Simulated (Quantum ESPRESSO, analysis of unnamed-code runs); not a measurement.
**Migration in Al2O3 (R-3c): O_i by the interstitialcy path, charge 0 (Quantum ESPRESSO)**

Aim: the barrier of one jump in Al2O3 (R-3c) at charge 0: O_i by the interstitialcy path. The model is a cell of 80 host atoms with 1 O put in; O is the atom that moves.

Calculated with Quantum ESPRESSO 7.5; Quantum ESPRESSO plane-wave DFT, PBEsol, GBRV 1.5 PBEsol potentials; nudged elastic band between two relaxed defect structures.

**1. Starting point**

The cell holds 81 atoms: 32 Al and 49 O. Cell: a = 10.279 Å, b = 10.279 Å, c = 10.279 Å, α = 55.4°, β = 55.4°, γ = 55.4°. It derives from Al2O3 (space group R-3c). Nearest the centre at fractional (0.511, 0.435, 0.116): O81 at 0.99 Å, O47 at 0.99 Å, Al63 at 1.64 Å, Al1 at 2.14 Å, Al44 at 2.15 Å, O59 at 2.16 Å, O10 at 2.17 Å, O28 at 2.30 Å.

The cell's shortest repeat is 9.6 Å.

**2. Relaxation of the start point, charge 0**

A barrier is counted from a minimum, so both ends are relaxed first. Small random displacements break the symmetry of the ideal sites, so that the defect can distort if it gains by it. A width of 0.01 eV lets levels that lie close at the Fermi energy share an electron.

A first try with fixed occupations did not converge, so this run has a small smearing.

Input file pw.in:

```
&CONTROL
  calculation = 'relax'
  prefix = 'pwscf'
  outdir = './tmp'
  pseudo_dir = './pseudo'
  tprnfor = .true.
  disk_io = 'low'
  nstep = 70
  forc_conv_thr = 0.00078
  etot_conv_thr = 0.0001
/
&SYSTEM
  ibrav = 0
  nat = 81
  ntyp = 2
  ecutwfc = 36
  ecutrho = 288
  nbnd = 199
  occupations = 'smearing'
  smearing = 'fd'
  degauss = 0.00073499
  nosym = .true.
/
&ELECTRONS
  conv_thr = 8d-08
  electron_maxstep = 100
  mixing_beta = 0.5
/
&IONS
  ion_dynamics = 'bfgs'
/
ATOMIC_SPECIES
Al    26.9815 al_pbesol_v1.uspp.F.UPF
O     15.9990 o_pbesol_v1.2.uspp.F.UPF
CELL_PARAMETERS angstrom
   4.7750098375    2.7568532680    8.6755442391
  -4.7750098375    2.7568532680    8.6755442391
   0.0000000000   -5.5137065361    8.6755442391
ATOMIC_POSITIONS crystal
Al     0.3245199248    0.3245008635    0.3205014914
Al     0.4226627848    0.4266359609    0.4264060291
Al     0.0753895768    0.0751251521    0.0701544561
Al     0.1752979221    0.1797923550    0.1744723168
O      0.2205901762    0.0257353350    0.3785665208
O      0.4715798472    0.1217429437    0.2806763445
O      0.0243823329    0.3755130827    0.2229415991
O      0.3729317147    0.2211269226    0.0316534502
O      0.1239133715    0.2764499256    0.4711948384
O      0.2749409758    0.4752133565    0.1255547027
Al     0.3203320582    0.3254508838    0.8242755939
Al     0.4250542022    0.4283128768    0.9229819831
Al     0.0747355458    0.0749282882    0.5702927278
Al     0.1755922552    0.1797313529    0.6741169621
O      0.2209031053    0.0309584567    0.8757045367
O      0.4702902879    0.1286961653    0.7762462229
O      0.0290409700    0.3779183317    0.7192201901
O      0.3727735121    0.2255007293    0.5282219740
O      0.1257993727    0.2803920716    0.9684853346
O      0.2802038546    0.4719197149    0.6215209397
Al     0.3238471111    0.8214005163    0.3274562886
Al     0.4222979707    0.9278830662    0.4274506927
Al     0.0756686947    0.5727987139    0.0710666632
Al     0.1744310306    0.6766593673    0.1739741882
O      0.2219380858    0.5299566587    0.3763414704
O      0.4734278448    0.6212429519    0.2788252637
O      0.0288521820    0.8769072586    0.2183167437
O      0.3740562814    0.7250988628    0.0249761744
O      0.1226547436    0.7766762478    0.4756337964
O      0.2789729487    0.9750998685    0.1225308697
Al     0.3249459533    0.8251481442    0.8201995903
Al     0.4293446551    0.9238501257    0.9266218107
Al     0.0714584706    0.5752249560    0.5724657106
Al     0.1724923828    0.6781854327    0.6760764643
O      0.2235858961    0.5290084184    0.8712070635
O      0.4708330105    0.6285319464    0.7777107850
O      0.0277694069    0.8763152664    0.7241413229
O      0.3747130511    0.7189705644    0.5310802950
O      0.1236175936    0.7763395995    0.9758697190
O      0.2773843934    0.9756445913    0.6224795008
Al     0.8224304252    0.3215096930    0.3272470855
Al     0.9226437817    0.4280436212    0.4279921417
Al     0.5714662916    0.0761091941    0.0721884960
Al     0.6773119948    0.1738576696    0.1789272451
O      0.7216023365    0.0270398875    0.3785341052
O      0.9748608338    0.1216207702    0.2778735905
O      0.5272462314    0.3749999358    0.2253247908
O      0.8721820513    0.2227992323    0.0271690295
O      0.6235067611    0.2785045249    0.4752782360
O      0.7792377668    0.4743753350    0.1214340002
Al     0.8203543698    0.3249460152    0.8245209461
Al     0.9239625064    0.4238584296    0.9281601924
Al     0.5722628412    0.0760295082    0.5760553603
Al     0.6732410014    0.1764990218    0.6793008942
O      0.7228326207    0.0243383309    0.8774745808
O      0.9699187933    0.1248202801    0.7815251826
O      0.5268530528    0.3741218332    0.7205842604
O      0.8753970844    0.2185014293    0.5304149504
O      0.6230427908    0.2792545212    0.9748819892
O      0.7760438328    0.4756287813    0.6231279817
Al     0.8222384467    0.8252452963    0.3267402822
Al     0.9225089758    0.9281124865    0.4277453187
Al     0.5777573730    0.5725223628    0.0725175322
Al     0.6742475618    0.6762492165    0.1794991733
O      0.7251229214    0.5255385784    0.3760162142
O      0.9755001536    0.6250782467    0.2765942930
O      0.5278662006    0.8763613814    0.2186321831
O      0.8784849300    0.7214660329    0.0273328429
O      0.6277407287    0.7762192806    0.4695481047
O      0.7755850070    0.9747071718    0.1230622002
Al     0.8237309064    0.8237731293    0.8212768389
Al     0.9231745946    0.9294090342    0.9256282998
Al     0.5720621232    0.5737861388    0.5726900656
Al     0.6726269984    0.6778913162    0.6757611644
O      0.7195653299    0.5314184611    0.8738928134
O      0.9710580980    0.6219502741    0.7801795710
O      0.5245769266    0.8763004190    0.7246232007
O      0.8734621727    0.7258553093    0.5269529190
O      0.6268593708    0.7749167185    0.9743987947
O      0.7765645834    0.9710995398    0.6238846093
O      0.4946194232    0.4989983509    0.0060583938
K_POINTS gamma
```

On the command line:

```console
$ OMP_NUM_THREADS=1 mpirun -n 4 pw.x -in pw.in > pw.out
```

The log of the run:

```text
[shortened: banners, details of potentials and solvers, and blank lines are left out]
     gamma-point specific algorithms are used
     one sub-group per band group will be used
     scalapack distributed-memory algorithm (size of sub-group:  2*  2 procs)
     bravais-lattice index     =            0
     lattice parameter (alat)  =      19.4252  a.u.
     unit-cell volume          =    4624.1563 (a.u.)^3
     number of atoms/cell      =           81
     number of atomic types    =            2
     number of electrons       =       390.00
     number of Kohn-Sham states=          199
     kinetic-energy cutoff     =      36.0000  Ry
     charge density cutoff     =     288.0000  Ry
     scf convergence threshold =      8.0E-08
     mixing beta               =       0.5000
     number of iterations used =            8  plain     mixing
     energy convergence thresh.=      1.0E-04
     force convergence thresh. =      7.8E-04
     Exchange-correlation= SLA  PW   PSX  PSC
                           (   1   4  10   8   0   0   0)
     nstep                     =           70
     crystal axes: (cart. coord. in units of alat)
               a(1) = (   0.464522   0.268192   0.843974 )
               a(2) = (  -0.464522   0.268192   0.843974 )
               a(3) = (   0.000000  -0.536384   0.843974 )
     PseudoPot. # 1 for Al read from file:
     al_pbesol_v1.uspp.F.UPF
     Pseudo is Ultrasoft + core correction, Zval =  3.0
[...]
PseudoPot. # 2 for O  read from file:
     o_pbesol_v1.2.uspp.F.UPF
     Pseudo is Ultrasoft + core correction, Zval =  6.0
[...]
atomic species   valence    mass     pseudopotential
     Al                3.00    26.98150     Al( 1.00)
     O                 6.00    15.99900     O ( 1.00)
     No symmetry found
     site n.     atom                  positions (alat units)
         1        Al     tau(   1) = (   0.0000089   0.0021503   0.8182515  )
         2        Al     tau(   2) = (  -0.0018456  -0.0009422   1.0766616  )
         3        Al     tau(   3) = (   0.0001228   0.0027371   0.1862390  )
         4        Al     tau(   4) = (  -0.0020878   0.0016482   0.4469370  )
         5        O      tau(   5) = (   0.0905144  -0.1369945   0.5273926  )
         6        O      tau(   6) = (   0.1625070   0.0085741   0.7376325  )
         7        O      tau(   7) = (  -0.1631081  -0.0123336   0.5256582  )
         8        O      tau(   8) = (   0.0705167   0.1423434   0.5280847  )
[...]
number of k points=     1  Fermi-Dirac smearing, width (Ry)=  0.0007
                       cart. coord. in units 2pi/alat
        k(    1) = (   0.0000000   0.0000000   0.0000000), wk =   2.0000000
     Dense  grid:   190929 G-vectors     FFT dimensions: ( 108, 108, 108)
     Smooth grid:    67502 G-vectors     FFT dimensions: (  75,  75,  75)
     starting charge     389.9246, renormalised to     390.0000
     Self-consistent Calculation
     iteration #  1     ecut=    36.00 Ry     beta= 0.50
     total energy              =   -1798.12292611 Ry
     estimated scf accuracy    <      15.29650660 Ry
     iteration #  2     ecut=    36.00 Ry     beta= 0.50
     total energy              =   -1802.49139582 Ry
     estimated scf accuracy    <       1.76261139 Ry
     iteration #  3     ecut=    36.00 Ry     beta= 0.50
     total energy              =   -1802.59789779 Ry
     estimated scf accuracy    <       0.52188445 Ry
[...]
[... 131 further cycles ...]
[...]
estimated scf accuracy    <       0.00000002 Ry
     iteration #  9     ecut=    36.00 Ry     beta= 0.50
     total energy              =   -1802.85487921 Ry
     estimated scf accuracy    <       0.00000002 Ry
     iteration # 10     ecut=    36.00 Ry     beta= 0.50
     total energy              =   -1802.85487921 Ry
     estimated scf accuracy    <          5.4E-09 Ry
     iteration # 11     ecut=    36.00 Ry     beta= 0.50
     End of self-consistent calculation
          k = 0.0000 0.0000 0.0000 (  8449 PWs)   bands (ev):
   -11.6685 -10.8338 -10.5612 -10.4699 -10.4458 -10.4335 -10.4131 -10.4106
   -10.4094 -10.3544 -10.3514 -10.3158  -9.9098  -9.7117  -9.7080  -9.4802
    -9.4752  -9.4550  -9.3141  -9.2537  -9.2441  -9.1756  -9.0135  -8.9896
    -8.9810  -8.9794  -8.8892  -8.8884  -8.8847  -8.8681  -8.8616  -8.8512
    -8.8421  -8.8237  -8.7513  -8.7472  -8.7413  -8.7375  -8.7223  -8.7139
    -8.7103  -8.6880  -8.6846  -8.5689  -8.5114  -8.5088  -8.4608  -8.4547
    -7.6030   0.6717   0.9154   1.0614   1.0627   1.1380   1.1426   1.1858
     1.4349   1.4371   1.5391   1.5617   1.8102   1.8133   1.8441   1.9286
[...]
the Fermi energy is     9.0587 ev
!    total energy              =   -1802.85487921 Ry
     estimated scf accuracy    <          4.6E-10 Ry
     smearing contrib. (-TS)   =      -0.00203046 Ry
     internal energy E=F+TS    =   -1802.85284875 Ry
     The total energy is F=E-TS. E is the sum of the following terms:
     one-electron contribution =    -301.68231618 Ry
     hartree contribution      =     437.17186517 Ry
     xc contribution           =    -500.90922515 Ry
     ewald contribution        =   -1437.43317260 Ry
     convergence has been achieved in  11 iterations
     Forces acting on atoms (cartesian axes, Ry/au):
     atom    1 type  1   force =    -0.00024810   -0.00022194   -0.00012917
     atom    2 type  1   force =    -0.00029079   -0.00005579   -0.00002425
     atom    3 type  1   force =     0.00012866   -0.00034431    0.00001347
     atom    4 type  1   force =    -0.00009875   -0.00021118    0.00015682
     atom    5 type  2   force =    -0.00020594   -0.00012910    0.00031134
     atom    6 type  2   force =     0.00014198   -0.00016137   -0.00023591
     atom    7 type  2   force =    -0.00013439   -0.00020858    0.00002193
     atom    8 type  2   force =    -0.00007497   -0.00033928    0.00017600
[...]
Total force =     0.003160     Total SCF correction =     0.000025
     Energy error            =      3.1E-05 Ry
     Gradient error          =      6.2E-04 Ry/Bohr
     bfgs converged in  12 scf cycles and  11 bfgs steps
     (criteria: energy <  1.0E-04 Ry, force <  7.8E-04 Ry/Bohr)
     End of BFGS Geometry Optimization
     Final energy             =   -1802.8548792109 Ry
Begin final coordinates
ATOMIC_POSITIONS (crystal)
Al               0.3228326078        0.3206467920        0.3299304628
Al               0.4255679567        0.4255926350        0.4300110711
Al               0.0731783373        0.0750577918        0.0742194494
Al               0.1755285528        0.1773600256        0.1764031797
O                0.2209864430        0.0293217686        0.3748420591
O                0.4721786645        0.1254481999        0.2766380193
O                0.0238176130        0.3753625134        0.2228736214
O                0.3751637639        0.2234923542        0.0287298097
[...]
End final coordinates
   JOB DONE.
```

Elapsed: 5.8 min, on 4 MPI ranks of Arm Neoverse V1, shared host; peak memory 1.4 GiB; 23 min of CPU time.

Relaxation path:

```
step  energy less that of the first step (eV)
   0                                   0.0000
   1                                  -1.5595
   2                                  -2.2438
   3                                  -2.3410
   4                                  -2.4047
   5                                  -2.4235
   6                                  -2.4355
   7                                  -2.4413
   8                                  -2.4447
   9                                  -2.4463
  10                                  -2.4471
  11                                  -2.4476
```

The atoms that moved most (Å):

```
atom      dx      dy      dz  length
 O59   0.167   0.048  -0.086   0.194
 O75   0.082   0.149   0.075   0.186
 O36  -0.097   0.123  -0.100   0.186
 O10  -0.037  -0.160  -0.085   0.185
 O28  -0.149  -0.055   0.072   0.174
 O47   0.112  -0.115   0.058   0.171
Al12   0.002  -0.019   0.082   0.084
Al63  -0.024  -0.019  -0.075   0.081
```

Neighbours of O81 at the end:

```
atom  distance (Å)
Al63         1.857
Al12         1.860
 O28         2.150
 O59         2.154
 O10         2.166
 O75         2.166
 O47         2.170
 O36         2.172
```

Numbers from this step:

```yaml
highest_filled_level: 9.057 eV
lowest_empty_level: 9.060 eV
r_m_s_move_of_the_farther_half_of_the_atoms: 0.01961 Å
largest_move_from_the_ideal_geometry_of_this_structure_a_common_shift_of_the_far_atoms_taken_out: 0.1949 Å
```

The relaxation gained 2.448 eV and ended with a largest force component of 0.016 eV/Å.

[end of part 1 of 3]

[Logs are printed without paths, hosts, clocks, repeated set-up lines and the standing remarks that a program may print on its own settings, such as how far it seeks lower states.]

[Hosts, paths, dates, database ids (printed as entryN), source tags and the programs' standing remarks are cut or masked in the printed files.]
